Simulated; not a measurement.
# An extra electron or hole in a frame of liquid 1,3,5-triphenylbenzene from 473 K (126 atoms)

Aim: add and remove one electron in a frame of liquid 1,3,5-triphenylbenzene from 473 K (126 atoms), with atoms held and relaxed, and read trapping energy and localisation.

Method: Kohn-Sham DFT, revPBE+D3(BJ), PAW (set soft_2), plane waves.

### Step 1. The starting structure

The cell holds 126 atoms: 72 C and 54 H. Its edges and angles: a = 11.401 Å, b = 11.401 Å, c = 11.401 Å, α = 90.0°, β = 90.0°, γ = 90.0°. 3 1,3,5-triphenylbenzene placed at random, at 1.03 g/cm³; overlaps pushed apart, then 10 ps at 573 K with MMFF94 bonds, angles, torsions, charges and radii (Halgren, J. Comput. Chem. 17, 490 (1996)) in harmonic and 12-6 forms. Snapshot after 20 ps at 473 K and fixed volume.

What the set-up can't give: The network of contacts between molecules at the start is that of the classical potential that made the cell, and needn't be the one that DFT or experiment would give. Only the Γ point is sampled, in a cell whose shortest periodic width is 11 Å. The liquid is relaxed first, so the results are those of a frozen frame at zero temperature.

### Step 2. Single point at the start

The forces at the start show how far the geometry lies from a minimum of this functional.

input.yaml

```yaml
crystal:
  lattice:
    - [11.40104, 0.0, 0.0]
    - [0.0, 11.40104, 0.0]
    - [0.0, 0.0, 11.40104]
  atoms:
    - { symbol: C, position: [0.94218, 0.3243, 0.18666] }
    - { symbol: C, position: [0.93082, 0.28107, 0.07594] }
    - { symbol: C, position: [0.95306, 0.34381, 0.98017] }
    - { symbol: C, position: [0.98294, 0.46042, 0.98383] }
    - { symbol: C, position: [0.00706, 0.50601, 0.09745] }
    - { symbol: C, position: [0.98268, 0.44352, 0.2] }
    - { symbol: C, position: [0.01376, 0.49063, 0.314] }
    - { symbol: C, position: [0.94862, 0.48777, 0.4152] }
    - { symbol: C, position: [0.97888, 0.53912, 0.52] }
    - { symbol: C, position: [0.90089, 0.52144, 0.6217] }
    - { symbol: C, position: [0.85472, 0.41283, 0.6425] }
    - { symbol: C, position: [0.77243, 0.40075, 0.7287] }
    - { symbol: C, position: [0.73464, 0.49291, 0.80115] }
    - { symbol: C, position: [0.79281, 0.59842, 0.78314] }
    - { symbol: C, position: [0.87642, 0.61668, 0.69581] }
    - { symbol: C, position: [0.0855, 0.59676, 0.52778] }
    - { symbol: C, position: [0.15538, 0.60462, 0.43246] }
    - { symbol: C, position: [0.243, 0.69103, 0.43333] }
    - { symbol: C, position: [0.26496, 0.76001, 0.33079] }
    - { symbol: C, position: [0.34403, 0.85217, 0.3367] }
    - { symbol: C, position: [0.40764, 0.88148, 0.44168] }
    - { symbol: C, position: [0.38429, 0.82119, 0.53848] }
    - { symbol: C, position: [0.30492, 0.71904, 0.53584] }
    - { symbol: C, position: [0.11632, 0.55466, 0.33048] }
    - { symbol: H, position: [0.93049, 0.27087, 0.26307] }
    - { symbol: H, position: [0.90212, 0.19015, 0.06754] }
    - { symbol: H, position: [0.95648, 0.29519, 0.89971] }
    - { symbol: H, position: [0.00505, 0.51033, 0.909] }
    - { symbol: H, position: [0.04892, 0.59487, 0.09777] }
    - { symbol: H, position: [0.86385, 0.44924, 0.40559] }
    - { symbol: H, position: [0.84692, 0.35566, 0.57423] }
    - { symbol: H, position: [0.73094, 0.31719, 0.74066] }
    [... 88 atom lines left out ...]
    - { symbol: H, position: [0.33991, 0.28466, 0.50959] }
    - { symbol: H, position: [0.15089, 0.25832, 0.60227] }
    - { symbol: H, position: [0.97769, 0.16567, 0.48722] }
    - { symbol: H, position: [0.01254, 0.1063, 0.30034] }
    - { symbol: H, position: [0.20082, 0.13612, 0.18727] }
    - { symbol: H, position: [0.40341, 0.4202, 0.38446] }
kpoints:
  mp_grid: { grid: [1, 1, 1] }
hamiltonian:
  xc: revpbe
  dispersion: d3bj
scf:
  occupations: { method: fermi_dirac, width: 0.05 }
output:
  forces: true
```

Launch:

```sh
dft run input.yaml --threads 4 --pin off --max-ram 8192MiB --backend cpu --events-out ev --progress --plain --runs-dir out
```

Numbers of over 12 decimals in the logs are rounded to 6 here.

The log of the run:

```text
[...]
Pseudopotentials: kind: paw
Pseudopotential: C, paw, valence charge 4, recommended cutoff 420 eV (normal), C.paw
Pseudopotential: H, paw, valence charge 1, recommended cutoff 420 eV (normal), H.paw
[... 5 lines on functional and potentials left out ...]
Crystal: 126 atoms, lattice volume = 1481.950 Å³
Basis set: ecut = 420 eV, 28887 PW (Γ), exchange–correlation on 160×160×160 points (8 copies of the dense FFT grid, shifted against one another)
Bands: 297, of which v1, the nominal top of the filled ones, is band 171 counted from 1 (170 counted from 0)
Symmetry: 1 space group operations
Space group: P1 (ITA 1), of the structure as read, at distance tolerance 1.1e-4 Å
k-points: 1
[... 6 lines on functional and potentials left out ...]
Initial density: superposition of atomic densities (neutral atoms: chi_scale 0, normalization atom), corrected by the library's trained network
Initial wavefunctions: pseudopotential atomic-orbital guess
[...]
SCF iter   1: F=—  HF=-19009.385092 eV  |F-HF|=—  |Δ(HF+E_count)|=         —  Δρ=4.37e-3  dr2=2.79e-1  ethr=1.77e-3  ⟨swp⟩=6.0  Hψ=1366  notcnv=0  defer=67
preconditioner: auto → Resta (q_TF=auto, 2.137 Å⁻¹)  ε∞=2.4  [insulator: Δε(μ)=3.281 eV  Ē_g=14.887 eV  σ=0.050 eV  W_gap=1.00  n_scr=250 (ndim 8)  ℏωp=17.8 eV  f_vac=0.258  D(μ)=0.00/eV (n_scr^D=0)  ε∞_Penn≈2.4]
SCF iter   2: F=—  HF=-19009.396468 eV  |F-HF|=—  |Δ(HF+E_count)|=   1.14e-2  Δρ=2.29e-3  dr2=6.97e-2  ethr=8.17e-5  ⟨swp⟩=2.0  Hψ=513  notcnv=0  defer=111
SCF iter   3: F=—  HF=-19009.417363 eV  |F-HF|=—  |Δ(HF+E_count)|=   2.09e-2  Δρ=9.08e-4  dr2=1.69e-2  ethr=2.04e-5  ⟨swp⟩=2.0  Hψ=292  notcnv=0  defer=12
automatic band count: iteration 3 solves 198 bands in place of 297: the levels show a gap, and the empty bands left out lie too high to hold charge; the band table lists the bands solved (type scf.n_extra_bands for more)
SCF iter   4: F=—  HF=-19009.416824 eV  |F-HF|=—  |Δ(HF+E_count)|=   5.39e-4  Δρ=2.22e-4  dr2=9.18e-4  ethr=4.93e-6  ⟨swp⟩=2.0  Hψ=327  notcnv=0  defer=12
SCF iter   5: F=—  HF=-19009.416833 eV  |F-HF|=—  |Δ(HF+E_count)|=   9.21e-6  Δρ=1.02e-4  dr2=2.30e-4  ethr=2.68e-7  ⟨swp⟩=2.0  Hψ=336  notcnv=0  defer=12
SCF iter   6: F=—  HF=-19009.416691 eV  |F-HF|=—  |Δ(HF+E_count)|=   1.41e-4  Δρ=3.16e-5  dr2=1.94e-5  ethr=6.72e-8  ⟨swp⟩=2.0  Hψ=318  notcnv=0  defer=12
SCF iter   7: F=—  HF=-19009.416821 eV  |F-HF|=—  |Δ(HF+E_count)|=   1.30e-4  Δρ=1.40e-5  dr2=5.18e-6  ethr=5.66e-9  ⟨swp⟩=2.0  Hψ=369  notcnv=0  defer=22
SCF iter   8: F=—  HF=-19009.416818 eV  |F-HF|=—  |Δ(HF+E_count)|=   3.53e-6  Δρ=3.95e-6  dr2=3.80e-7  ethr=1.52e-9  ⟨swp⟩=2.0  Hψ=327  notcnv=0  defer=22
SCF iter   9: F=-19009.416817 eV  HF=-19009.416817 eV  |F-HF|=1.09e-7  |Δ(HF+E_count)|=   3.19e-7  Δρ=2.10e-6  dr2=9.55e-8  ethr=2.92e-11  ⟨swp⟩=5.0  Hψ=712  notcnv=0
SCF 1 converged in 9 iterations: F = -19009.416817 eV  dr2 = 9.55e-8
[...]
SCF converged after 9 iterations
Free energy (F): -19009.416817 eV
Harris-Foulkes:  -19009.416817 eV  (|F-HF|=1.09e-7)
Internal energy: -19009.416817 eV  (E = F + TS)
E sigma→0 (E₀):  -19009.416817 eV
Fermi energy:    1.517565 eV
--- Per-component energies (eV) ---
[...]
Σ components = -19009.416817   (vs F -19009.416817, Δ=0.00e0)
--- Forces (eV/Å), atoms counted from 1 ---
  atom   1  C      0.42468685     2.41473411     0.98304617
  atom   2  C     -0.99133298    -2.82265935     1.99305775
  atom   3  C      0.31729209     0.66788398    -3.04547814
  atom   4  C      0.92269302     0.07385064     2.32737625
[...]
atom 126  H      0.01244119     0.22064236     0.31604782
  max |Σ_I F_I| component: 6.59e-5 eV/Å
```

It took 9 s on 4 threads of Arm Neoverse V1, shared host; peak memory 1.5 GiB; 34 s of CPU time.

The r.m.s. force at the start is 1.2 eV/Å.

### Step 3. Relaxation

With the cell held, the atoms are moved downhill towards a nearby minimum.

input.yaml

```yaml
crystal:
  lattice:
    - [11.40104, 0.0, 0.0]
    - [0.0, 11.40104, 0.0]
    - [0.0, 0.0, 11.40104]
  atoms:
    [... the 126 atom lines of step 2 ...]
kpoints:
  mp_grid: { grid: [1, 1, 1] }
hamiltonian:
  xc: revpbe
  dispersion: d3bj
scf:
  occupations: { method: fermi_dirac, width: 0.05 }
output:
  forces: true
relax:
  f_tol: 0.06
  max_steps: 150
```

The log of the run:

```text
[...]
Crystal: 126 atoms, lattice volume = 1481.950 Å³
Basis set: ecut = 420 eV, 28887 PW (Γ), exchange–correlation on 160×160×160 points (8 copies of the dense FFT grid, shifted against one another)
Bands: 297, of which v1, the nominal top of the filled ones, is band 171 counted from 1 (170 counted from 0)
Symmetry: 1 space group operations
[...]
k-points: 1
[...]
SCF iter   1: F=—  HF=-19009.385092 eV  |F-HF|=—  |Δ(HF+E_count)|=         —  Δρ=4.37e-3  dr2=2.79e-1  ethr=1.77e-3  ⟨swp⟩=6.0  Hψ=1366  notcnv=0  defer=67
[...]
SCF iter   5: F=—  HF=-19009.416933 eV  |F-HF|=—  |Δ(HF+E_count)|=   1.66e-5  Δρ=1.01e-4  dr2=2.29e-4  ethr=2.66e-7  ⟨swp⟩=2.0  Hψ=439  notcnv=0  defer=121
SCF iter   6: F=-19009.416807 eV  HF=-19009.416841 eV  |F-HF|=3.49e-5  |Δ(HF+E_count)|=   9.17e-5  Δρ=3.16e-5  dr2=1.95e-5  ethr=2.63e-8  ⟨swp⟩=2.0  Hψ=806  notcnv=0
SCF 1 converged in 6 iterations: F = -19009.416807 eV  dr2 = 1.95e-5
[...]
relax step   1: F+E_penalty+E_count = -19009.41680655 eV  Δ(F+E_penalty+E_count) = +0.000e0 eV  max|allowed force component| = 4.492e0 eV/Å  Δτ_max = 0.0000 Å  (6 SCF iters, dr2 threshold 9.00e-5 eV, accepted)
[...]
relax step   2: F+E_penalty+E_count = -19015.58674375 eV  Δ(F+E_penalty+E_count) = -6.170e0 eV  max|allowed force component| = 2.009e0 eV/Å  Δτ_max = 0.1943 Å  (6 SCF iters, dr2 threshold 1.00e-4 eV, accepted)
[...]
relax step   3: F+E_penalty+E_count = -19016.78529648 eV  Δ(F+E_penalty+E_count) = -1.199e0 eV  max|allowed force component| = 1.363e0 eV/Å  Δτ_max = 0.1932 Å  (6 SCF iters, dr2 threshold 1.00e-4 eV, accepted)
relax step   4: F+E_penalty+E_count = -19017.07875805 eV  Δ(F+E_penalty+E_count) = -2.935e-1 eV  max|allowed force component| = 3.936e-1 eV/Å  Δτ_max = 0.2000 Å  (6 SCF iters, dr2 threshold 1.00e-4 eV, accepted)
relax step   5: F+E_penalty+E_count = -19017.16783680 eV  Δ(F+E_penalty+E_count) = -8.908e-2 eV  max|allowed force component| = 6.526e-2 eV/Å  Δτ_max = 0.1988 Å  (7 SCF iters, dr2 threshold 1.29e-5 eV, accepted)
relax step   6: F+E_penalty+E_count = -19017.21173380 eV  Δ(F+E_penalty+E_count) = -4.390e-2 eV  max|allowed force component| = 1.473e-1 eV/Å  Δτ_max = 0.1947 Å  (9 SCF iters, accepted)
relax step   7: F+E_penalty+E_count = -19017.23747088 eV  Δ(F+E_penalty+E_count) = -2.574e-2 eV  max|allowed force component| = 1.612e-1 eV/Å  Δτ_max = 0.1951 Å  (9 SCF iters, accepted)
relax step   8: F+E_penalty+E_count = -19017.26302914 eV  Δ(F+E_penalty+E_count) = -2.556e-2 eV  max|allowed force component| = 2.256e-1 eV/Å  Δτ_max = 0.1944 Å  (6 SCF iters, dr2 threshold 2.60e-5 eV, accepted)
relax step   9: F+E_penalty+E_count = -19017.29126155 eV  Δ(F+E_penalty+E_count) = -2.823e-2 eV  max|allowed force component| = 2.662e-1 eV/Å  Δτ_max = 0.1939 Å  (6 SCF iters, dr2 threshold 5.09e-5 eV, accepted)
relax step  10: F+E_penalty+E_count = -19017.31749203 eV  Δ(F+E_penalty+E_count) = -2.623e-2 eV  max|allowed force component| = 2.603e-1 eV/Å  Δτ_max = 0.1941 Å  (6 SCF iters, dr2 threshold 7.09e-5 eV, accepted)
relax step  11: F+E_penalty+E_count = -19017.33733969 eV  Δ(F+E_penalty+E_count) = -1.985e-2 eV  max|allowed force component| = 3.230e-1 eV/Å  Δτ_max = 0.1947 Å  (6 SCF iters, dr2 threshold 6.48e-5 eV, accepted)
relax step  12: F+E_penalty+E_count = -19017.35918535 eV  Δ(F+E_penalty+E_count) = -2.185e-2 eV  max|allowed force component| = 2.922e-1 eV/Å  Δτ_max = 0.1623 Å  (6 SCF iters, dr2 threshold 9.97e-5 eV, accepted)
relax step  13: F+E_penalty+E_count = -19017.38203791 eV  Δ(F+E_penalty+E_count) = -2.285e-2 eV  max|allowed force component| = 1.833e-1 eV/Å  Δτ_max = 0.1622 Å  (6 SCF iters, dr2 threshold 6.98e-5 eV, accepted)
relax step  14: F+E_penalty+E_count = -19017.40109127 eV  Δ(F+E_penalty+E_count) = -1.905e-2 eV  max|allowed force component| = 1.478e-1 eV/Å  Δτ_max = 0.1994 Å  (6 SCF iters, dr2 threshold 1.32e-5 eV, accepted)
relax step  15: F+E_penalty+E_count = -19017.41123989 eV  Δ(F+E_penalty+E_count) = -1.015e-2 eV  max|allowed force component| = 1.148e-1 eV/Å  Δτ_max = 0.1738 Å  (6 SCF iters, dr2 threshold 8.60e-6 eV, accepted)
relax step  16: F+E_penalty+E_count = -19017.41703755 eV  Δ(F+E_penalty+E_count) = -5.798e-3 eV  max|allowed force component| = 3.696e-2 eV/Å  Δτ_max = 0.0777 Å  (6 SCF iters, dr2 threshold 7.97e-6 eV, accepted)
relax step  17: F+E_penalty+E_count = -19017.41703827 eV  Δ(F+E_penalty+E_count) = -7.164e-7 eV  max|allowed force component| = 3.701e-2 eV/Å  Δτ_max = 0.0000 Å  (4 SCF iters, accepted)
relax step  18: F+E_penalty+E_count = -19017.42086109 eV  Δ(F+E_penalty+E_count) = -3.823e-3 eV  max|allowed force component| = 3.823e-2 eV/Å  Δτ_max = 0.0838 Å  (8 SCF iters, accepted)
relax step  19: F+E_penalty+E_count = -19017.42437994 eV  Δ(F+E_penalty+E_count) = -3.519e-3 eV  max|allowed force component| = 1.105e-1 eV/Å  Δτ_max = 0.1939 Å  (9 SCF iters, accepted)
relax step  20: F+E_penalty+E_count = -19017.42968923 eV  Δ(F+E_penalty+E_count) = -5.309e-3 eV  max|allowed force component| = 7.521e-2 eV/Å  Δτ_max = 0.0507 Å  (5 SCF iters, dr2 threshold 1.22e-5 eV, accepted)
relax step  21: F+E_penalty+E_count = -19017.44259089 eV  Δ(F+E_penalty+E_count) = -1.290e-2 eV  max|allowed force component| = 7.841e-2 eV/Å  Δτ_max = 0.1910 Å  (8 SCF iters, accepted)
relax step  22: F+E_penalty+E_count = -19017.45310968 eV  Δ(F+E_penalty+E_count) = -1.052e-2 eV  max|allowed force component| = 1.505e-1 eV/Å  Δτ_max = 0.1951 Å  (8 SCF iters, accepted)
relax step  23: F+E_penalty+E_count = -19017.46056036 eV  Δ(F+E_penalty+E_count) = -7.451e-3 eV  max|allowed force component| = 2.358e-1 eV/Å  Δτ_max = 0.1461 Å  (6 SCF iters, dr2 threshold 2.27e-5 eV, accepted)
relax step  24: F+E_penalty+E_count = -19017.47354538 eV  Δ(F+E_penalty+E_count) = -1.299e-2 eV  max|allowed force component| = 2.269e-1 eV/Å  Δτ_max = 0.1158 Å  (6 SCF iters, dr2 threshold 5.56e-5 eV, accepted)
relax step  25: F+E_penalty+E_count = -19017.49581761 eV  Δ(F+E_penalty+E_count) = -2.227e-2 eV  max|allowed force component| = 1.434e-1 eV/Å  Δτ_max = 0.1950 Å  (6 SCF iters, dr2 threshold 4.76e-5 eV, accepted)
relax step  26: F+E_penalty+E_count = -19017.51191364 eV  Δ(F+E_penalty+E_count) = -1.610e-2 eV  max|allowed force component| = 7.702e-2 eV/Å  Δτ_max = 0.1949 Å  (7 SCF iters, dr2 threshold 8.21e-6 eV, accepted)
relax step  27: F+E_penalty+E_count = -19017.52333815 eV  Δ(F+E_penalty+E_count) = -1.142e-2 eV  max|allowed force component| = 1.393e-1 eV/Å  Δτ_max = 0.1948 Å  (9 SCF iters, accepted)
relax step  28: F+E_penalty+E_count = -19017.53225788 eV  Δ(F+E_penalty+E_count) = -8.920e-3 eV  max|allowed force component| = 1.417e-1 eV/Å  Δτ_max = 0.1948 Å  (7 SCF iters, dr2 threshold 5.60e-6 eV, accepted)
relax step  29: F+E_penalty+E_count = -19017.54233776 eV  Δ(F+E_penalty+E_count) = -1.008e-2 eV  max|allowed force component| = 1.327e-1 eV/Å  Δτ_max = 0.1871 Å  (6 SCF iters, dr2 threshold 2.01e-5 eV, accepted)
relax step  30: F+E_penalty+E_count = -19017.55331228 eV  Δ(F+E_penalty+E_count) = -1.097e-2 eV  max|allowed force component| = 1.074e-1 eV/Å  Δτ_max = 0.1976 Å  (7 SCF iters, dr2 threshold 1.54e-5 eV, accepted)
relax step  31: F+E_penalty+E_count = -19017.56297469 eV  Δ(F+E_penalty+E_count) = -9.662e-3 eV  max|allowed force component| = 1.186e-1 eV/Å  Δτ_max = 0.1929 Å  (7 SCF iters, dr2 threshold 7.55e-6 eV, accepted)
relax step  32: F+E_penalty+E_count = -19017.56948377 eV  Δ(F+E_penalty+E_count) = -6.509e-3 eV  max|allowed force component| = 8.501e-2 eV/Å  Δτ_max = 0.1942 Å  (7 SCF iters, dr2 threshold 9.20e-6 eV, accepted)
relax step  33: F+E_penalty+E_count = -19017.57308486 eV  Δ(F+E_penalty+E_count) = -3.601e-3 eV  max|allowed force component| = 6.960e-2 eV/Å  Δτ_max = 0.1128 Å  (7 SCF iters, dr2 threshold 3.72e-6 eV, accepted)
relax step  34: F+E_penalty+E_count = -19017.57721635 eV  Δ(F+E_penalty+E_count) = -4.131e-3 eV  max|allowed force component| = 6.293e-2 eV/Å  Δτ_max = 0.0828 Å  (9 SCF iters, accepted)
relax step  35: F+E_penalty+E_count = -19017.58013174 eV  Δ(F+E_penalty+E_count) = -2.915e-3 eV  max|allowed force component| = 3.162e-2 eV/Å  Δτ_max = 0.0971 Å  (8 SCF iters, accepted)
[...]
relax step  36: F+E_penalty+E_count = -19017.58168375 eV  Δ(F+E_penalty+E_count) = -1.552e-3 eV  max|allowed force component| = 2.227e-2 eV/Å  Δτ_max = 0.0890 Å  (8 SCF iters, accepted)
SCF converged after 8 iterations
Free energy (F): -19017.581684 eV
[...]
Internal energy: -19017.581684 eV  (E = F + TS)
E sigma→0 (E₀):  -19017.581684 eV
Fermi energy:    1.499029 eV
[...]
Σ components = -19017.581684   (vs F -19017.581684, Δ=0.00e0)
--- Forces (eV/Å), atoms counted from 1 ---
  atom   1  C      0.00022814    -0.00488547     0.00027131
  atom   2  C      0.00143933     0.00491473     0.00030944
  atom   3  C     -0.00091210    -0.00329465     0.00124722
  atom   4  C      0.00405013     0.00211011    -0.00058294
[...]
atom 126  H      0.00147893     0.00233772    -0.00130442
  max |Σ_I F_I| component: 1.05e-4 eV/Å
--- Relaxed structure (36 steps of the walk, 36 accepted, 0 SCFs on fresh bases) ---
  F+E_penalty+E_count = -19017.58168375 eV   max|allowed force component| = 2.227e-2 eV/Å
  atoms:
    - { symbol: C, position: [0.915869, 0.278858, 0.197350] }
    - { symbol: C, position: [0.890923, 0.212764, 0.097243] }
    - { symbol: C, position: [0.920869, 0.255528, 0.986124] }
    - { symbol: C, position: [0.975703, 0.364890, 0.976143] }
[...]
- { symbol: H, position: [0.406391, 0.478884, 0.366912] }
```

Run time: 4.9 min. Hardware: 4 threads; peak memory 1.5 GiB; 19 min of CPU time.

The relaxation converged after 36 steps, 8.16 eV below its start, with a largest force component of 0.022 eV/Å.

(Continued in part 2 of 4.)

[Logs are printed without paths, hosts, clocks, repeated set-up lines and the standing remarks that a program may print on its own settings, such as how far it seeks lower states.]

[Hosts, paths, dates, database ids (printed as entryN), source tags and the programs' standing remarks are cut or masked in the printed files.]

[The MMFF94 radii named for the starting cell were scaled by 0.96; in molecules described by MMFF94, hydrogen bound to N, O or S took a small fixed 12-6 site in their place.]
